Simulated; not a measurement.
# CrSiTe3: which magnetic order is lowest, part 2 of 2

Aim: find out whether CrSiTe3 carries moments, and which collinear order costs least.

Plane-wave spin-polarised DFT; first run at PBE with U = 3.5 eV on Cr d; each input names its own settings.

So far, largest site moment (μB): step 3 (start 2: antiferro +−) 3.53; step 4 (run 3 (antiferro q=(0,0,1/2) +−−+)) 3.53.

In doubt: couplings from runs with rigid moments are approximate, which bears on exchange couplings and what follows from them.

### Step 5. Start 4: antiferro q=(0,0,1/2) +−+−

Level of this step: PBE with U = 3.5 eV on Cr d; plane-wave spin-polarised DFT, collinear, default PAW files, self-consistent single point.

The density is converged from the given moments; the state reached depends on that start.

The shells start from the occupation matrices of the lowest run so far, in the hope that the orders share one orbital state.

The cell is doubled to 20 atoms to hold this order.

The input, input.yaml:

```yaml
crystal:
  lattice:
    - [3.4152614328, 1.9718021076, 7.2576780084]
    - [-3.4152614328, 1.9718021076, 7.2576780084]
    - [0.0, -7.8872084304, 14.5153560168]
  atoms:
    - { symbol: Cr, position: [0.6661873, 0.6661873, 0.33309365], spin: 3.0 }
    - { symbol: Cr, position: [0.6661873, 0.6661873, 0.83309365], spin: -3.0 }
    - { symbol: Cr, position: [0.3338127, 0.3338127, 0.16690635], spin: 3.0 }
    - { symbol: Cr, position: [0.3338127, 0.3338127, 0.66690635], spin: -3.0 }
    - { symbol: Si, position: [0.05220242, 0.05220242, 0.02610121] }
    - { symbol: Si, position: [0.05220242, 0.05220242, 0.52610121] }
    - { symbol: Si, position: [0.94779758, 0.94779758, 0.47389879] }
    - { symbol: Si, position: [0.94779758, 0.94779758, 0.97389879] }
    - { symbol: Te, position: [0.72118351, 0.07765044, 0.219873895] }
    - { symbol: Te, position: [0.72118351, 0.07765044, 0.719873895] }
    - { symbol: Te, position: [0.43974779, 0.72118351, 0.03882522] }
    - { symbol: Te, position: [0.43974779, 0.72118351, 0.53882522] }
    - { symbol: Te, position: [0.07765044, 0.43974779, 0.360591755] }
    - { symbol: Te, position: [0.07765044, 0.43974779, 0.860591755] }
    - { symbol: Te, position: [0.92234956, 0.56025221, 0.139408245] }
    - { symbol: Te, position: [0.92234956, 0.56025221, 0.639408245] }
    - { symbol: Te, position: [0.56025221, 0.27881649, 0.46117478] }
    - { symbol: Te, position: [0.56025221, 0.27881649, 0.96117478] }
    - { symbol: Te, position: [0.27881649, 0.92234956, 0.280126105] }
    - { symbol: Te, position: [0.27881649, 0.92234956, 0.780126105] }
magnetization:
  spin_polarized: true
kpoints:
  mp_grid: { grid: [6, 6, 3] }
hamiltonian:
  xc: pbe
  hubbard:
    occupation_matrices:
      a0_more:
        matrix:
          - [0.9919, -0.0025, 0.0, 0.0011, -0.0001]
          - [-0.0025, 0.7765, 0.0003, 0.1357, -0.0011]
          - [0.0, 0.0003, 0.775, -0.0016, -0.1393]
          - [0.0011, 0.1357, -0.0016, 0.9008, -0.0003]
          - [-0.0001, -0.0011, -0.1393, -0.0003, 0.8976]
      a0_less:
        matrix:
          - [0.0406, -0.001, -0.0001, 0.0014, 0.0]
          - [-0.001, 0.1468, -0.0001, -0.0742, 0.0008]
          - [-0.0001, -0.0001, 0.15, 0.0007, 0.0749]
          - [0.0014, -0.0742, 0.0007, 0.0759, -0.0001]
          - [0.0, 0.0008, 0.0749, -0.0001, 0.0747]
      a1_more:
        matrix:
          - [0.9919, -0.0025, 0.0, 0.0011, -0.0001]
          - [-0.0025, 0.7765, 0.0003, 0.1357, -0.0011]
          - [0.0, 0.0003, 0.775, -0.0016, -0.1393]
          - [0.0011, 0.1357, -0.0016, 0.9008, -0.0003]
          - [-0.0001, -0.0011, -0.1393, -0.0003, 0.8976]
      a1_less:
        matrix:
          - [0.0406, -0.001, -0.0001, 0.0014, 0.0]
          - [-0.001, 0.1468, -0.0001, -0.0742, 0.0008]
          - [-0.0001, -0.0001, 0.15, 0.0007, 0.0749]
          - [0.0014, -0.0742, 0.0007, 0.0759, -0.0001]
          - [0.0, 0.0008, 0.0749, -0.0001, 0.0747]
    sites:
      - { site: 0, l: d, u_eff: 3.5, starting_ns: [{ spin: up, occupation_matrix: a0_more }, { spin: down, occupation_matrix: a0_less }] }
      - { site: 1, l: d, u_eff: 3.5, starting_ns: [{ spin: up, occupation_matrix: a0_less }, { spin: down, occupation_matrix: a0_more }] }
      - { site: 2, l: d, u_eff: 3.5, starting_ns: [{ spin: up, occupation_matrix: a1_more }, { spin: down, occupation_matrix: a1_less }] }
      - { site: 3, l: d, u_eff: 3.5, starting_ns: [{ spin: up, occupation_matrix: a1_less }, { spin: down, occupation_matrix: a1_more }] }
scf:
  occupations: { method: fermi_dirac, width: 0.05 }
  lower_state_search: "off"
checkpoint:
  write: ground.run
  compress: false
  write_wavefunctions: false
  write_every: 100000
```

On the command line:

```
dft run input.yaml --threads 4 --pin off --max-ram 15360MiB --backend cpu --events-out ev --progress --plain --runs-dir out
```

Numbers of over 12 decimals in the logs are rounded to 6 here.

Log:

```text
[...]
Crystal: 20 atoms, lattice volume = 586.498 Å³
Basis set: ecut = 420 eV, 11453 PW (Γ)
Bands: 166, of which v1, the nominal top of the filled ones, is band 132 counted from 1 (131 counted from 0)
Symmetry: 2 space group operations
[...]
k-points: 56 of 108
[...]
Starting moments: Σ|m| = 12 μB on 4 of 20 sites
[...]
Free energy (F): -99810.186932 eV
[...]
Internal energy: -99810.186577 eV  (E = F + TS)
E sigma→0 (E₀):  -99810.186755 eV
Entropy (-TS):   -0.000355 eV (-0.018 meV/atom)
Fermi energy:    7.975967 eV
[...]
--- Specified on-site occupations, and those of the state reported ---
  electrons in the specified blocks: 19.3192 specified, 19.3128 found
[...]
Occupation matrices written to <dir>
[key lines of the parts left out:]
SCF converged after 13 iterations
Magnetization: 0.0000 μB (132.0000 up, 132.0000 down)
```

It took 3.2 min on 4 threads of Arm Neoverse V1, shared host; peak memory 8.3 GiB; 13 min of CPU time.

The run ends antiferromagnetic, with moments up to 3.56 μB.

### Step 6. Run 5 (antiferro q=(0,0,1/2) +−−+)

The density is converged from the given moments; the state reached depends on that start.

An open shell under U can end in several orbital states, so this order is run again from the occupation matrices of the lowest run so far.

The input, input.yaml:

```yaml
crystal:
  lattice:
    - [3.4152614328, 1.9718021076, 7.2576780084]
    - [-3.4152614328, 1.9718021076, 7.2576780084]
    - [0.0, -7.8872084304, 14.5153560168]
  atoms:
    - { symbol: Cr, position: [0.6661873, 0.6661873, 0.33309365], spin: 3.0 }
    - { symbol: Cr, position: [0.6661873, 0.6661873, 0.83309365], spin: -3.0 }
    - { symbol: Cr, position: [0.3338127, 0.3338127, 0.16690635], spin: -3.0 }
    - { symbol: Cr, position: [0.3338127, 0.3338127, 0.66690635], spin: 3.0 }
    - { symbol: Si, position: [0.05220242, 0.05220242, 0.02610121] }
    - { symbol: Si, position: [0.05220242, 0.05220242, 0.52610121] }
    - { symbol: Si, position: [0.94779758, 0.94779758, 0.47389879] }
    - { symbol: Si, position: [0.94779758, 0.94779758, 0.97389879] }
    - { symbol: Te, position: [0.72118351, 0.07765044, 0.219873895] }
    - { symbol: Te, position: [0.72118351, 0.07765044, 0.719873895] }
    - { symbol: Te, position: [0.43974779, 0.72118351, 0.03882522] }
    - { symbol: Te, position: [0.43974779, 0.72118351, 0.53882522] }
    - { symbol: Te, position: [0.07765044, 0.43974779, 0.360591755] }
    - { symbol: Te, position: [0.07765044, 0.43974779, 0.860591755] }
    - { symbol: Te, position: [0.92234956, 0.56025221, 0.139408245] }
    - { symbol: Te, position: [0.92234956, 0.56025221, 0.639408245] }
    - { symbol: Te, position: [0.56025221, 0.27881649, 0.46117478] }
    - { symbol: Te, position: [0.56025221, 0.27881649, 0.96117478] }
    - { symbol: Te, position: [0.27881649, 0.92234956, 0.280126105] }
    - { symbol: Te, position: [0.27881649, 0.92234956, 0.780126105] }
magnetization:
  spin_polarized: true
kpoints:
  mp_grid: { grid: [6, 6, 3] }
hamiltonian:
  xc: pbe
  hubbard:
    occupation_matrices:
      a0_more:
        matrix:
          - [0.9918, 0.0017, -0.0002, -0.0006, -0.0001]
          - [0.0017, 0.7801, -0.0009, 0.1354, -0.0019]
          - [-0.0002, -0.0009, 0.7798, -0.0009, -0.1326]
          - [-0.0006, 0.1354, -0.0009, 0.8999, 0.0003]
          - [-0.0001, -0.0019, -0.1326, 0.0003, 0.9034]
      a0_less:
        matrix:
          - [0.0401, 0.0005, 0.0, -0.0012, 0.0]
          - [0.0005, 0.1436, 0.0, -0.0712, 0.0006]
          - [0.0, 0.0, 0.1417, 0.0007, 0.0719]
          - [-0.0012, -0.0712, 0.0007, 0.0732, -0.0001]
          - [0.0, 0.0006, 0.0719, -0.0001, 0.0746]
      a1_more:
        matrix:
          - [0.9918, 0.0017, -0.0002, -0.0006, -0.0001]
          - [0.0017, 0.7801, -0.0009, 0.1354, -0.0019]
          - [-0.0002, -0.0009, 0.7798, -0.0009, -0.1326]
          - [-0.0006, 0.1354, -0.0009, 0.8999, 0.0003]
          - [-0.0001, -0.0019, -0.1326, 0.0003, 0.9034]
      a1_less:
        matrix:
          - [0.0401, 0.0005, 0.0, -0.0012, 0.0]
          - [0.0005, 0.1436, 0.0, -0.0712, 0.0006]
          - [0.0, 0.0, 0.1417, 0.0007, 0.0719]
          - [-0.0012, -0.0712, 0.0007, 0.0732, -0.0001]
          - [0.0, 0.0006, 0.0719, -0.0001, 0.0746]
    sites:
      - { site: 0, l: d, u_eff: 3.5, starting_ns: [{ spin: up, occupation_matrix: a0_more }, { spin: down, occupation_matrix: a0_less }] }
      - { site: 1, l: d, u_eff: 3.5, starting_ns: [{ spin: up, occupation_matrix: a0_less }, { spin: down, occupation_matrix: a0_more }] }
      - { site: 2, l: d, u_eff: 3.5, starting_ns: [{ spin: up, occupation_matrix: a1_less }, { spin: down, occupation_matrix: a1_more }] }
      - { site: 3, l: d, u_eff: 3.5, starting_ns: [{ spin: up, occupation_matrix: a1_more }, { spin: down, occupation_matrix: a1_less }] }
scf:
  occupations: { method: fermi_dirac, width: 0.05 }
  lower_state_search: "off"
checkpoint:
  write: ground.run
  compress: false
  write_wavefunctions: false
  write_every: 100000
```

Log:

```text
[...]
Crystal: 20 atoms, lattice volume = 586.498 Å³
Basis set: ecut = 420 eV, 11453 PW (Γ)
Bands: 166, of which v1, the nominal top of the filled ones, is band 132 counted from 1 (131 counted from 0)
Symmetry: 2 space group operations
[...]
k-points: 56 of 108
[...]
Starting moments: Σ|m| = 12 μB on 4 of 20 sites
[...]
Free energy (F): -99810.080234 eV
[...]
Internal energy: -99810.078149 eV  (E = F + TS)
E sigma→0 (E₀):  -99810.079192 eV
Entropy (-TS):   -0.002086 eV (-0.104 meV/atom)
Fermi energy:    7.862782 eV
[...]
--- Specified on-site occupations, and those of the state reported ---
  electrons in the specified blocks: 19.3128 specified, 19.3191 found
[...]
Occupation matrices written to <dir>
[key lines of the parts left out:]
SCF converged after 14 iterations
Magnetization: 0.0000 μB (132.0000 up, 132.0000 down)
```

Wall time 2.9 min (4 threads); peak memory 8 GiB; 11 min of CPU time.

The run ends antiferromagnetic, with moments up to 3.53 μB.

It ends on the same state as the earlier run of this order.

### Step 7. Start 6: antiferro +−

The same order again, its shells started from the orbital state of the lowest run.

The input, input.yaml:

```yaml
crystal:
  lattice:
    - [3.4152614328, 1.9718021076, 7.2576780084]
    - [-3.4152614328, 1.9718021076, 7.2576780084]
    - [0.0, -3.9436042152, 7.2576780084]
  atoms:
    - { symbol: Cr, position: [0.6661873, 0.6661873, 0.6661873], spin: 3.0 }
    - { symbol: Cr, position: [0.3338127, 0.3338127, 0.3338127], spin: -3.0 }
    - { symbol: Si, position: [0.05220242, 0.05220242, 0.05220242] }
    - { symbol: Si, position: [0.94779758, 0.94779758, 0.94779758] }
    - { symbol: Te, position: [0.72118351, 0.07765044, 0.43974779] }
    - { symbol: Te, position: [0.43974779, 0.72118351, 0.07765044] }
    - { symbol: Te, position: [0.07765044, 0.43974779, 0.72118351] }
    - { symbol: Te, position: [0.92234956, 0.56025221, 0.27881649] }
    - { symbol: Te, position: [0.56025221, 0.27881649, 0.92234956] }
    - { symbol: Te, position: [0.27881649, 0.92234956, 0.56025221] }
magnetization:
  spin_polarized: true
kpoints:
  mp_grid: { grid: [6, 6, 6] }
hamiltonian:
  xc: pbe
  hubbard:
    occupation_matrices:
      a0_more:
        matrix:
          - [0.9918, 0.0017, -0.0002, -0.0006, -0.0001]
          - [0.0017, 0.7801, -0.0009, 0.1354, -0.0019]
          - [-0.0002, -0.0009, 0.7798, -0.0009, -0.1326]
          - [-0.0006, 0.1354, -0.0009, 0.8999, 0.0003]
          - [-0.0001, -0.0019, -0.1326, 0.0003, 0.9034]
      a0_less:
        matrix:
          - [0.0401, 0.0005, 0.0, -0.0012, 0.0]
          - [0.0005, 0.1436, 0.0, -0.0712, 0.0006]
          - [0.0, 0.0, 0.1417, 0.0007, 0.0719]
          - [-0.0012, -0.0712, 0.0007, 0.0732, -0.0001]
          - [0.0, 0.0006, 0.0719, -0.0001, 0.0746]
      a1_more:
        matrix:
          - [0.9918, 0.0017, -0.0002, -0.0006, -0.0001]
          - [0.0017, 0.7801, -0.0009, 0.1354, -0.0019]
          - [-0.0002, -0.0009, 0.7798, -0.0009, -0.1326]
          - [-0.0006, 0.1354, -0.0009, 0.8999, 0.0003]
          - [-0.0001, -0.0019, -0.1326, 0.0003, 0.9034]
      a1_less:
        matrix:
          - [0.0401, 0.0005, 0.0, -0.0012, 0.0]
          - [0.0005, 0.1436, 0.0, -0.0712, 0.0006]
          - [0.0, 0.0, 0.1417, 0.0007, 0.0719]
          - [-0.0012, -0.0712, 0.0007, 0.0732, -0.0001]
          - [0.0, 0.0006, 0.0719, -0.0001, 0.0746]
    sites:
      - { site: 0, l: d, u_eff: 3.5, starting_ns: [{ spin: up, occupation_matrix: a0_more }, { spin: down, occupation_matrix: a0_less }] }
      - { site: 1, l: d, u_eff: 3.5, starting_ns: [{ spin: up, occupation_matrix: a1_less }, { spin: down, occupation_matrix: a1_more }] }
scf:
  occupations: { method: fermi_dirac, width: 0.05 }
  lower_state_search: "off"
checkpoint:
  write: ground.run
  compress: false
  write_wavefunctions: false
  write_every: 100000
```

Log:

```text
[...]
Free energy (F): -49905.015671 eV
[...]
Internal energy: -49905.015334 eV  (E = F + TS)
E sigma→0 (E₀):  -49905.015502 eV
Entropy (-TS):   -0.000337 eV (-0.034 meV/atom)
Fermi energy:    7.937201 eV
[...]
--- Specified on-site occupations, and those of the state reported ---
  electrons in the specified blocks: 9.6564 specified, 9.6554 found
[...]
Occupation matrices written to <dir>
[key lines of the parts left out:]
SCF converged after 14 iterations
Magnetization: -0.0000 μB (66.0000 up, 66.0000 down)
```

The job ended after 3.7 min (4 threads; peak memory 4.2 GiB).

The run ends antiferromagnetic, with moments up to 3.53 μB.

It ends on the same state as the earlier run of this order.

### Step 8. The states side by side

Lowest of the starts tried; no proof of the ground state. Ranking, by row:

```
               typed order        final state  order kept  energy over the lowest (meV an atom)  energy (meV a magnetic atom)  largest moment (μB)  net moment (μB a cell)  atoms
antiferro q=(0,0,1/2) +-+-  antiferromagnetic         yes                                     0                             0                3.562                       0     20
antiferro q=(0,0,1/2) +--+  antiferromagnetic         yes                                 5.335                         26.67                3.533                       0     20
              antiferro +-  antiferromagnetic         yes                                  7.78                          38.9                3.525                       0     10
```

### Step 9. Against a Heisenberg model

Couplings from a run on the lowest state (rigid moments), the nearest shells, then any above a tenth of the largest J:

```csv
pair,distance (Å),mean J (meV),range within the shell (meV)
Cr–Cr,3.94,5.75,0.19
Cr–Cr,6.83,-0.180,0.011
Cr–Cr,7.24,-0.0109,0
Cr–Cr,7.89,-0.985,0.085
Cr–Cr,8.26,-0.0519,0.017
Cr–Cr,8.28,-0.252,0
Cr–Cr,9.95,-0.264,0.50
Cr–Cr,10.43,-0.114,0.070
```

With E = −Σ J e·e over ordered pairs, summed pair by pair out to 10.73 Å, the orders cost (meV a magnetic atom):

```
               typed order  self-consistent  from the couplings
antiferro q=(0,0,1/2) +-+-              0.0                 0.0
antiferro q=(0,0,1/2) +--+             26.7                18.9
              antiferro +-             38.9                22.4
```

### Step 10. What came out

```json
{
 "lowest of the finished runs": "antiferromagnetic (typed antiferro q=(0,0,1/2) +−+−)",
 "largest site moment in that state": "3.56 μB",
 "net moment a cell in that state": "0 μB",
 "next state": "antiferromagnetic, 26.7 meV a magnetic atom higher"
}
```

**Reading.** Of the runs that finished, the antiferromagnetic state from the start «antiferro q=(0,0,1/2) +−+−» lies lowest, with moments up to 3.56 μB, 27 meV a magnetic atom below the next, another antiferromagnetic state. The ranking misses a lower state: the start «ferro ++» had converged 1.7 meV an atom below the lowest ranked state before its run was cut in a later stage. When it was cut no result file was written. The moments on Cr change by no more than 2 % between the orders, so they keep their size. A coupling run on the lowest state with moments reads a negative rotation (-15 meV a cell at q = (-0.50, -0.50, 0.33) of its cell, a point of a coarse mesh), so another order, collinear or not, may lie lower; for orders in the ranking the self-consistent energies outweigh this reading. The couplings rank the orders as the self-consistent runs do; the largest miss is 16.5 meV, on an order at 38.9 meV. Not in the ranking, since the run did not finish: «ferro ++». When it was cut, «ferro ++» had a Harris–Foulkes energy 1.7 meV an atom below the lowest ranked state, so the ranking may miss the ground state.

What this leaves open: Only 3 distinct collinear end states were compared; further patterns, canted and longer-period orders are not in the ranking. This is not the lowest state: the start «ferro ++» had converged 1.7 meV an atom lower before its run was cut in a later stage, so the results are those of an excited state. The cell is a computed entry of a database, at its computed volume; whether it is the phase that this substance takes at low temperature was not checked, so the results belong to this structure alone. The program's own search for lower states was off in the run that this rests on.

[Logs and program files are shortened in this print: banners, set-up blocks, solver, clock and traceback lines can be left out without a mark of their own.]

[Logs are printed without paths, hosts, clocks, repeated set-up lines and the standing remarks that a program may print on its own settings, such as how far it seeks lower states.]

[Hosts, paths, dates, database ids (printed as entryN), source tags and the programs' standing remarks are cut or masked in the printed files.]

[Where a cell is said to come from a database of computed structures, the database is the Materials Project.]
